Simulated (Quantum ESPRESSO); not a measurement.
# Energy-loss spectra of AlN at finite momentum

What would EELS show for AlN at finite q?

Method: DFT, PBE, plane waves with norm-conserving potentials (PseudoDojo 0.4.1), scalar-relativistic, Liouville-Lanczos linear response at finite momentum transfer, in Quantum ESPRESSO 7.5.

This is a report of a sequence of runs, with most program output left out.

## (1) Set-up

It takes space group F-43m (No. 216, cubic). The conventional cell has a = 4.368 Å, b = 4.368 Å, c = 4.368 Å, α = 90.00°, β = 90.00°, γ = 90.00°. Al has 4 N at 1.89 Å nearest. Nearest to N lie 4 Al at 1.89 Å. Farther neighbours and most contacts between anions are not listed.

## (2) Ground state

The self-consistent density comes first; it also tells whether there is a gap, which decides the occupations and the need for a Drude term.

This step: DFT, PBE, plane waves with norm-conserving potentials (PseudoDojo 0.4.1), scalar-relativistic, ground state (Quantum ESPRESSO 7.5).

scf.in reads:

```
&control
  calculation = 'scf'
  prefix = 'x'
  outdir = './tmp'
  pseudo_dir = './'
  verbosity = 'high'
/
&system
  ibrav = 0
  nat = 2
  ntyp = 2
  ecutwfc = 90
  occupations = 'smearing'
  smearing = 'fd'
  degauss = 0.003675
  nbnd = 8
/
&electrons
  conv_thr = 1e-09
  electron_maxstep = 100
/
ATOMIC_SPECIES
  Al 1.0 Al.upf
  N 1.0 N.upf
CELL_PARAMETERS angstrom
  0.000000000000 2.183993559600 2.183993559600
  2.183993559600 0.000000000000 2.183993559600
  2.183993559600 2.183993559600 0.000000000000
ATOMIC_POSITIONS crystal
  Al 0.000000000000 0.000000000000 0.000000000000
  N 0.250000000000 0.250000000000 0.250000000000
K_POINTS automatic
  12 12 12 0 0 0
```

Started as:

```
$ mpirun -n 4 pw.x -nk 4 -in scf.in
```

Run time: 6.8 s. Hardware: 4 MPI ranks of Arm Neoverse V1, shared host; peak memory 0.06 GiB.

Numbers from this step:

| Item | Value |
| --- | --- |
| total energy | -25.59 Ry |
| gap on the k-mesh | 3.324 eV |
| direct gap on the mesh | 4.192 eV |

There is a gap, 3.32 eV on this mesh (points off the mesh can give less).

## (3) Ground state with the final occupations

With the gap or the metal settled, the ground state is repeated with the fitting occupations, and the later steps take its density.

Changes to scf.in since step 2:

```diff
@@ -12,6 +12,3 @@
   ecutwfc = 90
-  occupations = 'smearing'
-  smearing = 'fd'
-  degauss = 0.003675
-  nbnd = 8
+  occupations = 'fixed'
 /
```

Started as:

```
$ mpirun -n 4 pw.x -nk 4 -in scf.in
```

It took 8.2 s on 4 MPI ranks; peak memory 0.06 GiB; 32 s of CPU time.

## (4) Loss function, TDDFT

At finite momentum transfer the loss function −Im 1/ε shows plasmons and single-particle transitions.

This step: DFT, PBE, plane waves with norm-conserving potentials (PseudoDojo 0.4.1), scalar-relativistic, Liouville-Lanczos linear response at finite momentum transfer (Quantum ESPRESSO 7.5).

eels.in reads:

```
&lr_input
  prefix = 'x'
  outdir = './tmp'
  restart = .false.
/
&lr_control
  calculator = 'lanczos'
  itermax = 400
  q1 = 0.07374
  q2 = 0.0
  q3 = 0.0
  approximation = 'TDDFT'
  pseudo_hermitian = .true.
/
```

spectrum.in reads:

```
&lr_input
  prefix = 'x'
  outdir = './tmp'
  eels = .true.
  itermax0 = 400
  itermax = 20000
  extrapolation = 'osc'
  epsil = 0.03675
  units = 1
  start = 0.0
  end = 40
  increment = 0.08
/
```

Started as:

```
$ mpirun -n 4 turbo_eels.x -nk 4 -in eels.in
$ turbo_spectrum.x -in spectrum.in
```

Elapsed: 7.4 min, on 4 MPI ranks; peak memory 0.23 GiB; 29 min of CPU time.

Numbers from this step:

| Property | Result |
| --- | --- |
| f-sum rule violated by | 32.93 % |
| centre of weight of the strongest loss peak in the window | 21.39 eV |

|q| = 0.15 Å⁻¹. The momentum lies along (1.00, 0.00, 0.00). The loss function −Im 1/ε(q,E), q = 0.15 Å⁻¹ by energy loss; read off at these points:

| energy loss (eV) | loss function −Im 1/ε(q,E), q = 0.15 Å⁻¹ |
| --- | --- |
| 0.0 | 0 |
| 2.0 | 0.00501 |
| 4.0 | 0.0127 |
| 6.0 | 0.0525 |
| 8.0 | 0.134 |
| 10.0 | 0.203 |
| 12.0 | 0.252 |
| 14.0 | 0.316 |
| 16.0 | 0.466 |
| 18.0 | 0.897 |
| 20.0 | 2.05 |
| 21.2 | 2.56 |
| 22.0 | 2.34 |
| 24.0 | 1.40 |
| 26.0 | 0.957 |
| 28.0 | 0.733 |
| 30.0 | 0.569 |
| 32.0 | 0.453 |
| 34.0 | 0.389 |
| 36.0 | 0.346 |
| 38.0 | 0.280 |
| 40.0 | 0.206 |

The loss function −Im 1/ε(q,E), q = 0.15 Å⁻¹ has its highest peak at 21.2 eV.

## (5) Loss at larger momentum

The inverse dielectric function at finite momentum is what electrons and inelastic X-rays measure.

Changes to eels.in since step 4:

```diff
@@ -8,3 +8,3 @@
   itermax = 400
-  q1 = 0.07374
+  q1 = 0.14747
   q2 = 0.0
```

spectrum.in is that of step 4.

Run time: 7.2 min. Hardware: 4 MPI ranks; peak memory 0.23 GiB.

Read-outs, printed or worked out from the files:

```
f-sum rule violated by                                    : 33.09 %
centre of weight of the strongest loss peak in the window : 21.46 eV
```

|q| = 0.30 Å⁻¹. The momentum lies along (1.00, 0.00, 0.00). Loss function −Im 1/ε(q,E), q = 0.30 Å⁻¹ against energy loss; read off at these points:

| energy loss (eV) | loss function −Im 1/ε(q,E), q = 0.30 Å⁻¹ |
| --- | --- |
| 0.0 | 0 |
| 1.0 | 0.00237 |
| 2.0 | 0.00497 |
| 3.0 | 0.00814 |
| 4.0 | 0.0127 |
| 5.0 | 0.0221 |
| 6.0 | 0.0534 |
| 7.0 | 0.0943 |
| 8.0 | 0.133 |
| 9.0 | 0.169 |
| 10.0 | 0.199 |
| 11.0 | 0.225 |
| 12.0 | 0.249 |
| 13.0 | 0.277 |
| 14.0 | 0.317 |
| 15.0 | 0.378 |
| 16.0 | 0.476 |
| 17.0 | 0.638 |
| 18.0 | 0.914 |
| 19.0 | 1.36 |
| 20.0 | 1.96 |
| 21.0 | 2.35 |
| 21.2 | 2.36 |
| 22.0 | 2.19 |
| 23.0 | 1.77 |
| 24.0 | 1.41 |
| 25.0 | 1.17 |
| 26.0 | 0.994 |
| 27.0 | 0.866 |
| 28.0 | 0.759 |
| 29.0 | 0.666 |
| 30.0 | 0.586 |
| 31.0 | 0.520 |
| 32.0 | 0.469 |
| 33.0 | 0.431 |
| 34.0 | 0.404 |
| 35.0 | 0.382 |
| 36.0 | 0.358 |
| 37.0 | 0.326 |
| 38.0 | 0.286 |
| 39.0 | 0.246 |
| 40.0 | 0.210 |

The centre of weight of the strongest loss peak goes from 21.4 to 21.5 eV, at about the same cost.

## (6) Loss at larger momentum

Changes to eels.in since step 5:

```diff
@@ -8,3 +8,3 @@
   itermax = 400
-  q1 = 0.14747
+  q1 = 0.22121
   q2 = 0.0
```

spectrum.in is that of step 5.

The job ended after 6.9 min (4 MPI ranks; peak memory 0.23 GiB).

This step gave:

```
f-sum rule violated by                                    : 33.39 %
centre of weight of the strongest loss peak in the window : 21.61 eV
```

|q| = 0.45 Å⁻¹. The momentum lies along (1.00, 0.00, 0.00). Table of loss function −Im 1/ε(q,E), q = 0.45 Å⁻¹ by energy loss; read off at these points:

| energy loss (eV) | loss function −Im 1/ε(q,E), q = 0.45 Å⁻¹ |
| --- | --- |
| 0.0 | 0 |
| 1.0 | 0.00234 |
| 2.0 | 0.00490 |
| 3.0 | 0.00805 |
| 4.0 | 0.0126 |
| 5.0 | 0.0223 |
| 6.0 | 0.0548 |
| 7.0 | 0.0953 |
| 8.0 | 0.132 |
| 9.0 | 0.164 |
| 10.0 | 0.192 |
| 11.0 | 0.217 |
| 12.0 | 0.243 |
| 13.0 | 0.274 |
| 14.0 | 0.319 |
| 15.0 | 0.385 |
| 16.0 | 0.490 |
| 17.0 | 0.659 |
| 18.0 | 0.932 |
| 19.0 | 1.35 |
| 20.0 | 1.83 |
| 21.0 | 2.09 |
| 21.1 | 2.09 |
| 22.0 | 1.96 |
| 23.0 | 1.67 |
| 24.0 | 1.40 |
| 25.0 | 1.20 |
| 26.0 | 1.05 |
| 27.0 | 0.917 |
| 28.0 | 0.803 |
| 29.0 | 0.702 |
| 30.0 | 0.616 |
| 31.0 | 0.547 |
| 32.0 | 0.495 |
| 33.0 | 0.457 |
| 34.0 | 0.429 |
| 35.0 | 0.405 |
| 36.0 | 0.377 |
| 37.0 | 0.340 |
| 38.0 | 0.297 |
| 39.0 | 0.254 |
| 40.0 | 0.217 |

The centre of weight of the strongest loss peak goes from 21.4 to 21.6 eV, at about the same cost.

## (7) Loss at larger momentum

Changes to eels.in since step 6:

```diff
@@ -8,3 +8,3 @@
   itermax = 400
-  q1 = 0.22121
+  q1 = 0.29494
   q2 = 0.0
```

spectrum.in is that of step 6.

Run time: 7.2 min. Hardware: 4 MPI ranks; peak memory 0.23 GiB; 29 min of CPU time.

Numbers from this step:

* f-sum rule violated by: 33.89 %
* centre of weight of the strongest loss peak in the window: 21.97 eV

|q| = 0.60 Å⁻¹. The momentum lies along (1.00, 0.00, 0.00). Table of loss function −Im 1/ε(q,E), q = 0.60 Å⁻¹ by energy loss; read off at these points:

| energy loss (eV) | loss function −Im 1/ε(q,E), q = 0.60 Å⁻¹ |
| --- | --- |
| 0.0 | 0 |
| 2.0 | 0.00480 |
| 4.0 | 0.0124 |
| 6.0 | 0.0555 |
| 8.0 | 0.131 |
| 10.0 | 0.185 |
| 12.0 | 0.233 |
| 14.0 | 0.315 |
| 16.0 | 0.504 |
| 18.0 | 0.957 |
| 20.0 | 1.64 |
| 21.0 | 1.77 |
| 22.0 | 1.69 |
| 24.0 | 1.37 |
| 26.0 | 1.09 |
| 28.0 | 0.849 |
| 30.0 | 0.660 |
| 32.0 | 0.538 |
| 34.0 | 0.464 |
| 36.0 | 0.397 |
| 38.0 | 0.312 |
| 40.0 | 0.230 |

The centre of weight of the strongest loss peak goes from 21.4 to 22.0 eV, at about the same cost.

## (8) What came out

```yaml
centre_of_weight_of_the_strongest_loss_peak_in_the_window: 21.4 eV
centre_of_weight_of_the_strongest_loss_peak_in_the_window: 21.5 eV
centre_of_weight_of_the_strongest_loss_peak_in_the_window: 21.6 eV
centre_of_weight_of_the_strongest_loss_peak_in_the_window: 22.0 eV
```

In words: The centre of weight of the loss peak moves most in “loss at larger momentum” (+3 %) and “loss at larger momentum” (+1 %). It changes by under 1 % in “loss at larger momentum”. At q = 0.15 Å⁻¹ the loss function has distinct maxima near 21.2 eV. Heights and fine structure depend on the k-mesh and the broadening typed, and on the length of the Lanczos chain. The window ends at 40 eV, and stronger loss can lie above it. Excitons are missing, and the PBE gap shifts the onset of loss.

[Machine, clock, banner and «Message from routine» lines are left out of the logs.]

[Logs are printed without paths, hosts, clocks, repeated set-up lines and the standing remarks that a program may print on its own settings, such as how far it seeks lower states.]

[Hosts, paths, dates, database ids (printed as entryN), source tags and the programs' standing remarks are cut or masked in the printed files.]
